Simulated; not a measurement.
**ZnCu2SnSe4: what the settings do to the optical spectrum**

Settings are changed, step by step, from a base run on ZnCu2SnSe4.

Main program and level: unnamed code; DFT, PBE, plane-wave PAW, default files, scalar-relativistic, independent-particle optical response without local fields.

Report form: the programs' logs are mostly left out.

## (1) Set-up

Symmetry: I-4, No. 82, tetragonal system. Conventional cell: a = 5.771 Å, b = 5.771 Å, c = 11.480 Å, α = 90.00°, β = 90.00°, γ = 90.00°. Nearest to Sn lie 4 Se at 2.62 Å. Nearest to Se lie 2 Cu at 2.44 Å and 1 Zn at 2.49 Å and 1 Sn at 2.62 Å. Nearest to Zn lie 4 Se at 2.49 Å. Nearest to Cu lie 4 Se at 2.44 Å. Cu has 4 Se at 2.44 Å nearest. Farther neighbours and most contacts between anions are not listed.

## (2) Spectrum

With the density converged, the vertical transitions are summed over the zone.

input.yaml reads:

```yaml
crystal:
  lattice:
    - [-2.885637, 2.885637, 5.739831]
    - [2.885637, -2.885637, 5.739831]
    - [2.885637, 2.885637, -5.739831]
  atoms:
    - { symbol: Sn, position: [0.5, 0.5, 0.0] }
    - { symbol: Se, position: [0.363466, 0.889713, 0.99322] }
    - { symbol: Se, position: [0.896493, 0.370246, 0.00678] }
    - { symbol: Se, position: [0.110287, 0.103507, 0.473753] }
    - { symbol: Se, position: [0.629754, 0.636534, 0.526247] }
    - { symbol: Zn, position: [0.75, 0.25, 0.5] }
    - { symbol: Cu, position: [0.0, 0.0, 0.0] }
    - { symbol: Cu, position: [0.25, 0.75, 0.5] }
kpoints:
  mp_grid: { grid: [6, 6, 6] }
scf:
  occupations: { method: fermi_dirac, width: 0.05 }
hamiltonian:
  xc: pbe
  pseudopotentials: { kind: paw }
output:
  optics:
    e_range: [0, 14]
    de: 0.05
    sigma: 0.15
    drude_damping: 0.03
    nscf_kmesh: { grid: [6, 6, 6] }
    bands: { spectra_wanted_up_to: 14 }
```

Command:

```bash
> dft run input.yaml --threads 4 --pin off --max-ram 8192MiB --backend cpu --events-out ev --progress --plain --runs-dir out
```

It took 7.8 min on 4 threads of Intel Xeon 6975P-C (Granite Rapids), shared host; peak memory 3.1 GiB.

Numbers from this step:

| Quantity | Value |
| --- | --- |
| main peak of the optical conductivity above 1 eV, first axis | 5.866 eV |
| Drude plasma energy, first axis | 0.3840 eV |
| bands summed | 130 |
| spectra valid up to | 23.08 eV |
| program's estimate of the k-sum error in Im epsilon | 0.04 % |
| electrons in the f-sum | 42.86 |

Im ε against photon energy; read off at these points:

```
photon energy (eV)  E ∥ x or y  E ∥ z
             0.500        5.77   5.33
             0.750        7.13   7.17
             1.000        14.3   11.9
             1.100        15.8   13.2
             1.250        12.3   11.3
             1.500        7.29   7.03
             1.750        5.40   4.92
             2.000        4.36   4.61
             2.250        4.24   5.23
             2.500        4.54   5.81
             2.750        7.14   6.18
             3.000        6.55   5.21
             3.250        6.61   6.60
             3.500        7.64   10.7
             3.750        9.30   9.30
             3.950        10.4   8.15
             4.000        10.3   7.90
             4.250        8.23   6.59
             4.500        7.13   4.63
             4.750        7.19   6.10
             5.000        7.43   6.93
             5.250        8.14   9.04
             5.500        8.36   11.0
             5.700        9.48   11.7
             5.750        9.74   11.6
             5.850        9.92   11.1
             6.000        9.38   9.55
             6.250        8.87   7.92
             6.500        7.93   6.52
             6.750        6.44   6.29
             7.000        6.01   5.89
             7.250        5.35   5.14
             7.500        5.20   4.83
             7.750        5.34   4.87
             8.000        4.32   5.00
             8.250        3.78   4.71
             8.500        3.59   3.86
             8.750        3.29   3.42
             9.000        2.99   3.25
             9.250        2.82   3.14
             9.500        2.66   2.72
             9.750        2.40   2.58
            10.000        2.24   2.14
            10.250        1.96   1.89
            10.500        1.78   1.80
            10.750        1.57   1.58
            11.000        1.34   1.43
            11.250        1.27   1.36
            11.500        1.20   1.16
            11.750        1.12   1.03
            12.000        1.04  0.998
            12.250       0.979  0.943
            12.500       0.891  0.908
            12.750       0.851  0.921
            13.000       0.816  0.870
            13.250       0.782  0.807
            13.500       0.722  0.750
            13.750       0.721  0.772
            14.000       0.755  0.746
```

The most distinct maxima of the Im ε (E ∥ x or y) lie at 1.10, 3.95 and 5.85 eV, the highest at 1.1 eV.

## (3) Functional LDA

The cell stays as it is, so only the potential changes with the functional.

This step: DFT, LDA, plane-wave PAW, default files, scalar-relativistic, independent-particle optical response without local fields.

Changes to input.yaml since step 2:

```diff
@@ -19,3 +19,3 @@
 hamiltonian:
-  xc: pbe
+  xc: lda
   pseudopotentials: { kind: paw }
```

Wall time 8.5 min (4 threads); peak memory 3.1 GiB.

This step gave:

* main peak of the optical conductivity above 1 eV, first axis: 5.750 eV
* Drude plasma energy, first axis: 0.4583 eV
* spectra valid up to: 23.02 eV
* electrons in the f-sum: 42.83

The Im ε, E ∥ x or y has structure finer than the step of the table below, so its rows give means over 0.5 eV, whole bins alone (the curve runs from 0.3 to 14 eV). Peaks (eV: height): base run 1.10: 15.8, 3.95: 10.4, 5.85: 9.92; functional LDA 1.05: 17.3, 3.90: 10.9, 5.70: 9.96.

The runs together, line E ∥ x or y. Im ε, E ∥ x or y against photon energy; means over each step:

```
photon energy (eV)  base run  functional LDA
               1.0      12.4            14.1
               1.5      7.83            7.75
               2.0      4.56            4.67
               2.5      5.01            6.13
               3.0      6.68            7.13
               3.5      7.75            8.18
               4.0      9.70            9.93
               4.5      7.36            7.59
               5.0      7.53            8.09
               5.5      8.61            9.04
               6.0      9.40            9.14
               6.5      7.83            7.42
               7.0      5.95            5.81
               7.5      5.28            5.25
               8.0      4.40            4.11
               8.5      3.57            3.43
               9.0      3.01            2.90
               9.5      2.63            2.53
              10.0      2.22            2.13
              10.5      1.77            1.70
              11.0      1.37            1.31
              11.5      1.20            1.15
              12.0      1.04            1.00
              12.5     0.901           0.861
              13.0     0.818           0.780
              13.5     0.733           0.709
```

The conductivity's main peak above 1 eV goes from 5.87 to 5.75 eV and the Drude plasma energy along the first axis goes from 0.384 to 0.458 eV, at about the same cost.

## (4) Functional r2SCAN

One rung up from the GGA: a meta-GGA.

This step: DFT, r2SCAN, plane-wave PAW, default files, scalar-relativistic, independent-particle optical response without local fields.

Changes to input.yaml since step 3:

```diff
@@ -19,3 +19,3 @@
 hamiltonian:
-  xc: lda
+  xc: r2scan
   pseudopotentials: { kind: paw }
```

Run time: 29 min. Hardware: 4 threads; peak memory 4 GiB.

The run was cut off at the time limit after its SCF cycle had converged; no result of it is taken.

## (5) What came out

```json
{
  "main peak of the optical conductivity above 1 eV, first axis": "5.87 eV",
  "Drude plasma energy, first axis": "0.384 eV"
}
```

The Drude plasma energy along the first axis moves in “functional LDA” (+19 %). In the base run ε includes the program's bounded estimate of what the bands above those summed add. The carriers' damping of 0.03 eV is typed, not computed; at 0.8 eV the carriers give 0 % of Im ε along the first axis; the rest comes from the sum over bands, which at low energy also holds close bands and the noise of the mesh. The run has no spin polarisation; magnetic order or correlation, untested here, could change the spectrum. Spin-orbit coupling is left out although heavy atoms are present. The gap is so small that the smearing puts carriers across it; at a true gap they would be absent, and excitons are missing too. The Fermi-Dirac width of 0.05 eV acts as an electron temperature of 580 K in the carriers' term. Besides steps told in other documents, this task had 1 step that ran out of time; those not told in a step above aren't shown.

[Logs are printed without paths, hosts, clocks, repeated set-up lines and the standing remarks that a program may print on its own settings, such as how far it seeks lower states.]

[Hosts, paths, dates, database ids (printed as entryN), source tags and the programs' standing remarks are cut or masked in the printed files.]
